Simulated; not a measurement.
# Ta_Li in LiTaF6 (R-3), charge +2, part 2 of 2

One charge state (+2) of a antisite in LiTaF6 (R-3), run in a cell of 64 host atoms with 1 Li taken out and 1 Ta put in.

Plane-wave PAW DFT, PBEsol; relaxation and single points of a defect supercell at fixed charge in a uniform background.

So far: Set-up; Relaxation, PBEsol.

## Step 3: Single point

Level of this step: plane-wave PAW DFT, PBEsol; single point of a charged defect supercell on the structure relaxed with PBEsol.

Defect states can disperse in a cell of this size, so the energy is taken again at a 2×2×2 shifted mesh, on the relaxed structure. This run also reports how far each state near the gap is spread.

The sampling is now a 2×2×2 shifted mesh.

qp2.point/input.yaml

```yaml
crystal:
  checkpoint: "../qp2.relax_smeared.run"
  host: checkpoint
total_charge: 2
basis:
  ecutwfc: 420
  xc_grid: 2
hamiltonian:
  xc: pbesol
kpoints:
  mp_grid: { grid: [2, 2, 2], shift: [0.5, 0.5, 0.5] }
scf:
  occupations: { method: fermi_dirac, width: 0.01 }
  max_iter: 60
output:
  forces: true
  eigenvalues: true
  charged_corrections:
    epsilon: 2.05
    static_epsilon: 6.02
    defect_position: [0.25, 0.75, 0.75]
  eigenstates: { localisation: true }
  populations: true
checkpoint:
  read: "../qp2.relax_smeared.run"
  write: "../qp2.point.run"
  compress: false
  write_wavefunctions: false
  write_every: 100000
```

Command:

```bash
$ dft run input.yaml --threads 4 --pin off --max-ram 7536MiB --backend cpu --events-out ev --progress --plain --runs-dir out
```

Numbers of over 12 decimals in the logs are rounded to 6 here.

What it wrote:

```text
[...]
crystal.checkpoint: the structure is that of <dir>, a `relax` run, at its step 11: its result, under pbesol at a charge of 2 e; 64 atoms read, 0 with a starting moment; crystal.structure_sha256 for this input is
[...]
Crystal: 64 atoms, lattice volume = 974.976 Å³
Basis set: ecut = 420 eV, 19063 PW (Γ), exchange–correlation on 150×150×150 points (8 copies of the dense FFT grid, shifted against one another)
Bands: 300, of which v1, the nominal top of the filled ones, is band 236 counted from 1 (235 counted from 0)
Symmetry: 1 space group operations
[...]
k-points: 4 of 8 (time reversal used)
[...]
Stability of the state it starts from, as read at its close in the unpolarized treatment: not read negative (Ritz values of 1 − χ₀K, real part plus size of imaginary part, from 1.1 to 1.4, by its mixing steps under no symmetry)
[...]
SCF iter  28: F=-128177.546428 eV  HF=-128177.546428 eV  |F-HF|=6.83e-8  |Δ(HF+E_count)|=   4.07e-9  Δρ=2.70e-6  dr2=8.89e-8  ethr=2.12e-11  ⟨swp⟩=3.0  Hψ=3082  notcnv=0
SCF 1 converged in 28 iterations: F = -128177.546428 eV  dr2 = 8.89e-8
[...]
SCF converged after 28 iterations
Free energy (F): -128177.546428 eV
[...]
Internal energy: -128177.516242 eV  (E = F + TS)
E sigma→0 (E₀):  -128177.531335 eV
Entropy (-TS):   -0.030185 eV (-0.472 meV/atom)
Fermi energy:    4.845034 eV
[...]
--- Forces (eV/Å), atoms counted from 1 ---
  atom   1  Li     0.00079141    -0.00021804    -0.00132675
  atom   2  Ta     0.01160621     0.00533514    -0.00230312
  [... 7 atoms left out ...]
  atom  10  Ta     0.01293759    -0.00954444     0.00048652
  [... 14 atoms left out ...]
  atom  25  Ta     0.00051042     0.00174467     0.00548804
  [... 1 atom left out ...]
  atom  27  F      0.01187322    -0.01193615     0.00737492
  atom  28  F     -0.01352947    -0.00667674     0.00923897
  atom  29  F      0.00186049     0.02041238     0.00934675
  atom  30  F     -0.01176903     0.01087361    -0.00842291
  atom  31  F      0.01472220     0.00386891    -0.01155922
  atom  32  F     -0.00194649    -0.01528796    -0.01483645
  [... 9 atoms left out ...]
  atom  42  Ta    -0.00106028    -0.02366489    -0.00416713
  [... 22 atoms left out ...]
  max |Σ_I F_I| component: 4.18e-6 eV/Å
--- Charged-cell corrections in eV (Makov–Payne, q = +2.000 e, ε = 2.050 of the electrons, 6.020 with the ions) ---
[...]
E_corr1          = +4.092006  (monopole, q²α_M/2εL)
  F Makov-Payne    = n/a  (the rows are of the electrons' constant alone; dft place-levels tells what screens the charge)
[...]
--- Band table (eV) ---
[...]
[... further k-points left out ...]
--- Löwdin populations: 64 sites ---
  site symbol       q [e]
     0     Li      2.2365
     1     Ta     10.9257
  [... 7 atoms left out ...]
     9     Ta     10.9263
  [... 14 atoms left out ...]
    24     Ta     11.3362
  [... 1 atom left out ...]
    26      F      7.3889
    27      F      7.3891
    28      F      7.3888
    29      F      7.3888
    30      F      7.3892
    31      F      7.3887
  [... 9 atoms left out ...]
    41     Ta     10.9263
  [... 22 atoms left out ...]
  spilling = 0.003719 (of n_electrons = 472.000000)
```

The job ended after 2.6 min (4 threads of Arm Neoverse V2, shared host; peak memory 5.1 GiB).

The column dr2 measures how far the density is from self-consistency, as an energy; F and HF (Harris–Foulkes) agree once it is small.

Under PBEsol at a 2×2×2 shifted mesh the largest force component on this structure is 0.02 eV/Å.

States next to the filling edge at the first k-point, on the run's own zero (eigenstates.tsv). The participation number counts the atoms that a state is spread over, of 64; bands count from 0.

| spin | band | energy (eV) | occupation | participation | largest share on | share |
| --- | --- | --- | --- | --- | --- | --- |
| both | 232 | -0.238 | 2.00 | 11.4 | F21 | 0.11 |
| both | 233 | -0.237 | 2.00 | 14.0 | F60 | 0.11 |
| both | 234 | -0.236 | 2.00 | 14.2 | F7 | 0.10 |
| both | 235 | 4.839 | 1.29 | 4.4 | Ta25 | 0.46 |
| both | 236 | 4.844 | 1.05 | 4.2 | Ta25 | 0.47 |
| both | 237 | 4.844 | 1.03 | 4.2 | Ta25 | 0.47 |
| both | 238 | 5.590 | 0.00 | 14.5 | Ta2 | 0.11 |
| both | 239 | 5.614 | 0.00 | 14.1 | Ta2 | 0.13 |
| both | 240 | 5.614 | 0.00 | 14.3 | Ta18 | 0.12 |
| both | 241 | 5.651 | 0.00 | 11.1 | Ta2 | 0.18 |
| both | 242 | 5.653 | 0.00 | 11.1 | Ta18 | 0.17 |

Löwdin populations of the atoms near the centre, and their excess over far atoms of the same element, which can also hold differences between inequivalent host sites (the log counts sites from 0):

| atom | distance from the centre (Å) | electrons | excess |
| --- | --- | --- | --- |
| Ta25 | 0.00 | 11.336 | 0.437 |
| F30 | 2.00 | 7.389 | -0.032 |
| F28 | 2.00 | 7.389 | -0.032 |
| F29 | 2.01 | 7.389 | -0.032 |
| F32 | 2.01 | 7.389 | -0.032 |
| F31 | 2.01 | 7.389 | -0.032 |
| F27 | 2.01 | 7.389 | -0.032 |
| Ta2 | 4.05 | 10.926 | 0.027 |

## Step 4: Outcome

| Item | Value |
| --- | --- |
| charge | +2 |
| total moment | none, the run has no spin polarisation |
| energy over the lowest state of this charge, uncorrected | 0.45 eV |
| energy gained in the first finished relaxation of this state as set up | 2.86 eV, from the randomly displaced start |
| largest displacement from the ideal sites | 0.28 Å |
| neighbours of Ta25 | F 2.01, F 2.01, F 2.01, F 2.01, F 2.01, F 2.01 Å |
| move of Ta25 off its site | 0.00 Å |
| states at the filling edge | filled in part |

At charge +2 the cell relaxes by 2.86 eV from its start (a figure that depends in part on that start) in its first finished relaxation; after the last one (PBEsol) atoms stand up to 0.28 Å from the ideal sites. Another run of this charge, with another spin or start, lies 0.45 eV lower under PBEsol at a 2×2×2 shifted mesh, so this is not the ground state. The energy fell by 2.858 eV from the randomly displaced start; against the sites as typed, F36 ends farthest off, by 0.28 Å, once the mean shift is taken out. Under PBEsol at a 2×2×2 shifted mesh, some levels at the filling edge are filled in part, under a smearing of 0.01 eV. Fixed occupations did not converge here, and a width of 0.01 eV did. What this leaves open: PBEsol makes the gap too small and tends to spread out bound carriers; spin–orbit coupling, which can matter with heavy atoms, is left out.

[Logs are printed without paths, hosts, clocks, repeated set-up lines and the standing remarks that a program may print on its own settings, such as how far it seeks lower states.]

[Hosts, paths, dates, database ids (printed as entryN), source tags and the programs' standing remarks are cut or masked in the printed files.]

[A defect's name tells the site on which it was built; relaxed atoms can leave that site.]

[For some hosts the program warned that the k-mesh of the response run may be too coarse for force constants and the static dielectric constant; such warnings are not shown here.]
